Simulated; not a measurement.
# The vacancy V_B in BP (F-43m) at charge +1, part 2 of 2

Wanted: the geometry of V_B at charge +1 in BP (F-43m), and the states that it brings. We take a cell of 54 host atoms with 1 B taken out.

Plane-wave PAW DFT, r2SCAN; relaxation and single points of a defect supercell at fixed charge in a uniform background.

So far: Starting point; Relaxing the atoms, r2SCAN.

### Step 3. Levels and charges at this geometry

Level of this step: plane-wave PAW DFT, r2SCAN; single point of a charged defect supercell on the structure relaxed with r2SCAN; PAW set soft_1.

This run also reports how far each state near the gap is spread.

qp1.point/input.yaml reads:

```yaml
crystal:
  checkpoint: "../qp1.relax.run"
  host: checkpoint
total_charge: 1
basis:
  ecutwfc: 500
  xc_grid: 2
hamiltonian:
  xc: r2scan
  pseudopotentials: { kind: paw, paw: { folder: soft_1 } }
kpoints:
  mp_grid: { grid: [2, 2, 2], shift: [0.5, 0.5, 0.5] }
scf:
  occupations: { method: fixed }
  max_iter: 80
output:
  forces: true
  eigenvalues: true
  charged_corrections:
    epsilon: 9.31
    static_epsilon: 9.42
    defect_position: [0.666667, 0.333333, 0.666667]
  eigenstates: { localisation: true }
  populations: true
checkpoint:
  read: "../qp1.relax.run"
  write: "../qp1.point.run"
  compress: false
  write_wavefunctions: false
  write_every: 100000
```

Started as:

```bash
$ dft run input.yaml --threads 4 --pin off --max-ram 7536MiB --backend cpu --events-out ev --progress --plain --runs-dir out
```

Numbers of over 12 decimals in the logs are rounded to 6 here.

The program printed:

```text
[...]
crystal.checkpoint: the structure is that of <dir>, a `relax` run, at its step 7: its result, under r2scan at a charge of 1 e; 53 atoms read, 0 with a starting moment; crystal.structure_sha256 for this input is
[...]
Crystal: 53 atoms, lattice volume = 630.129 Å³
Basis set: ecut = 500 eV, 16049 PW (Γ), exchange–correlation on 144×144×144 points (8 copies of the dense FFT grid, shifted against one another)
Bands: 159, of which v1, the nominal top of the filled ones, is band 106 counted from 1 (105 counted from 0)
Symmetry: 1 space group operations
[...]
k-points: 4 of 8 (time reversal used)
[...]
SCF iter   1: F=—  HF=-24599.275432 eV  |F-HF|=—  |Δ(HF+E_count)|=         —  Δρ=1.94e-6  dr2=2.46e-8  dr2_τ=3.32e-10  ethr=3.68e-11  ⟨swp⟩=3.0  Hψ=1489  notcnv=0
[...]
SCF iter   2: F=-24599.275432 eV  HF=-24599.275432 eV  |F-HF|=1.11e-8  |Δ(HF+E_count)|=   1.52e-8  Δρ=1.29e-6  dr2=1.11e-8  dr2_τ=1.24e-10  ethr=1.16e-11  ⟨swp⟩=4.0  Hψ=1384  notcnv=0
SCF 1 converged in 2 iterations: F = -24599.275432 eV  dr2 = 1.11e-8
[...]
SCF converged after 2 iterations
Free energy (F): -24599.275432 eV
[...]
Internal energy: -24599.275432 eV  (E = F + TS)
E sigma→0 (E₀):  -24599.275432 eV
Fermi energy:    9.141849 eV
[...]
--- Forces (eV/Å), atoms counted from 1 ---
  atom   1  B      0.00229730     0.00250052     0.00196121
  atom   2  P      0.00027864     0.00149613    -0.00528583
  [... 6 atoms left out ...]
  atom   9  B      0.00060050     0.00149837    -0.00261536
  [... 12 atoms left out ...]
  atom  22  P      0.00460564     0.00800494     0.01435586
  [... 1 atom left out ...]
  atom  24  P     -0.01593938    -0.01010106     0.00250105
  atom  25  B      0.00216885    -0.00010253     0.00242646
  [... 2 atoms left out ...]
  atom  28  P      0.00416799     0.00223972    -0.00742699
  atom  29  B     -0.00209915    -0.00157786    -0.00026577
  [... 5 atoms left out ...]
  atom  35  B     -0.00286313     0.00473022     0.00226733
  [... 4 atoms left out ...]
  atom  40  P      0.00724464    -0.01381646     0.00131488
  [... 4 atoms left out ...]
  atom  45  B      0.00086161    -0.00022166    -0.00257546
  [... 4 atoms left out ...]
  atom  50  B     -0.00036472     0.00422833    -0.00024917
  [... 3 atoms left out ...]
  max |Σ_I F_I| component: 5.45e-3 eV/Å
--- Charged-cell corrections in eV (Makov–Payne, q = +1.000 e, ε = 9.310 of the electrons, 9.420 with the ions) ---
[...]
E_corr1          = +0.260537  (monopole, q²α_M/2εL)
  F Makov-Payne    = n/a  (the rows are of the electrons' constant alone; dft place-levels tells what screens the charge)
[...]
--- Band table (eV) ---
[...]
[... further k-points left out ...]
--- Löwdin populations: 53 sites ---
  site symbol       q [e]
     0      B      3.6259
     1      P      4.2662
  [... 6 atoms left out ...]
     8      B      3.6102
  [... 12 atoms left out ...]
    21      P      4.4385
  [... 1 atom left out ...]
    23      P      4.4592
    24      B      3.6105
  [... 2 atoms left out ...]
    27      P      4.4601
    28      B      3.6140
  [... 5 atoms left out ...]
    34      B      3.6099
  [... 4 atoms left out ...]
    39      P      4.4595
  [... 4 atoms left out ...]
    44      B      3.6136
  [... 4 atoms left out ...]
    49      B      3.6103
  [... 3 atoms left out ...]
  spilling = 0.008351 (of n_electrons = 212.000000)
```

Elapsed: 24 s, on 4 threads of Arm Neoverse V1, shared host; peak memory 2.5 GiB; 94 s of CPU time.

States next to the filling edge at the first k-point, on the run's own zero (eigenstates.tsv). The participation number counts the atoms that a state is spread over, of 53; bands count from 0.

| spin | band | energy (eV) | occupation | participation | largest share on | share |
| --- | --- | --- | --- | --- | --- | --- |
| both | 100 | 7.715 | 2.00 | 45.3 | P42 | 0.04 |
| both | 101 | 7.715 | 2.00 | 45.3 | P46 | 0.04 |
| both | 102 | 7.798 | 2.00 | 41.4 | P47 | 0.04 |
| both | 103 | 8.449 | 2.00 | 41.0 | P28 | 0.05 |
| both | 104 | 8.449 | 2.00 | 41.0 | P40 | 0.04 |
| both | 105 | 9.142 | 2.00 | 6.9 | P22 | 0.35 |
| both | 106 | 9.760 | 0.00 | 10.5 | P24 | 0.22 |
| both | 107 | 9.761 | 0.00 | 10.5 | P40 | 0.25 |
| both | 108 | 11.004 | 0.00 | 52.1 | P18 | 0.02 |
| both | 109 | 11.005 | 0.00 | 52.0 | P8 | 0.02 |
| both | 110 | 11.016 | 0.00 | 51.5 | P18 | 0.03 |

Under r2SCAN at the first k-point of a 2×2×2 shifted mesh, the highest filled state is spread over 7 of 53 atoms, and the lowest empty one, 0.62 eV above it, is spread over 11 of 53 atoms.

Löwdin populations of the atoms near the centre, and their excess over far atoms of the same element, which can also hold differences between inequivalent host sites (the log counts sites from 0):

| atom | distance from the centre (Å) | electrons | excess |
| --- | --- | --- | --- |
| P28 | 2.03 | 4.460 | 0.188 |
| P40 | 2.04 | 4.460 | 0.188 |
| P24 | 2.04 | 4.459 | 0.187 |
| P22 | 2.07 | 4.439 | 0.167 |
| B50 | 3.19 | 3.610 | -0.016 |
| B35 | 3.19 | 3.610 | -0.016 |
| B9 | 3.19 | 3.610 | -0.016 |
| B45 | 3.19 | 3.614 | -0.013 |

From the caveats of place-levels on the r2SCAN run of this state at a 2×2×2 shifted mesh, each cut to its opening words:

- charge +1: its alignment with the host at atomic sites is doubtful: the mean over the far sites moves by -0.1995 eV from their farther parts to their nearer, more than [...]

### Step 4. Results

- charge: +1
- total moment: none, the run has no spin polarisation
- energy gained in the first finished relaxation of this state as set up: 1.55 eV, from the randomly displaced start
- largest displacement from the ideal sites: 0.11 Å
- atoms nearest to the centre: P 2.03, P 2.04, P 2.04, P 2.07, B 3.19, B 3.19, B 3.19, B 3.19, B 3.20, B 3.20, B 3.20, B 3.20, B 3.20, B 3.20 Å
- correction by place-levels, image charge and alignment (r2SCAN): -0.08 eV
- highest filled state at the first k-point: spread over 7 of 53 atoms
- lowest empty state at the first k-point: 0.62 eV above it, spread over 11 of 53 atoms

In words: At charge +1 the cell relaxes by 1.55 eV from its start (a figure that depends in part on that start) in its first finished relaxation; after the last one (r2SCAN) atoms stand up to 0.11 Å from the ideal sites; at the first k-point the highest filled state is spread over 7 of 53 atoms and the lowest empty one lies 0.62 eV above it. place-levels (r2SCAN) holds charge +1 at 0 μB (lowest) and 2 μB (0.49 eV over the lowest), and puts (+1/0) at 0.25 eV above the valence top, with a gap of 1.41 eV. The energy fell by 1.551 eV from the randomly displaced start; against the sites as typed, P22 ends farthest off, by 0.11 Å, once the mean shift is taken out. Against a neutral run at the same places, place-levels reads the difference in charge as narrow (1.35 Å where it is widest against the cell, wide from 1.36 Å); the carrier so read can be that of either run. Limits: r2SCAN makes the gap too small and tends to spread out bound carriers.

[Logs are printed without paths, hosts, clocks, repeated set-up lines and the standing remarks that a program may print on its own settings, such as how far it seeks lower states.]

[Hosts, paths, dates, database ids (printed as entryN), source tags and the programs' standing remarks are cut or masked in the printed files.]

[A defect's name tells the site on which it was built; relaxed atoms can leave that site.]

[For some hosts the program warned that the k-mesh of the response run may be too coarse for force constants and the static dielectric constant; such warnings are not shown here.]
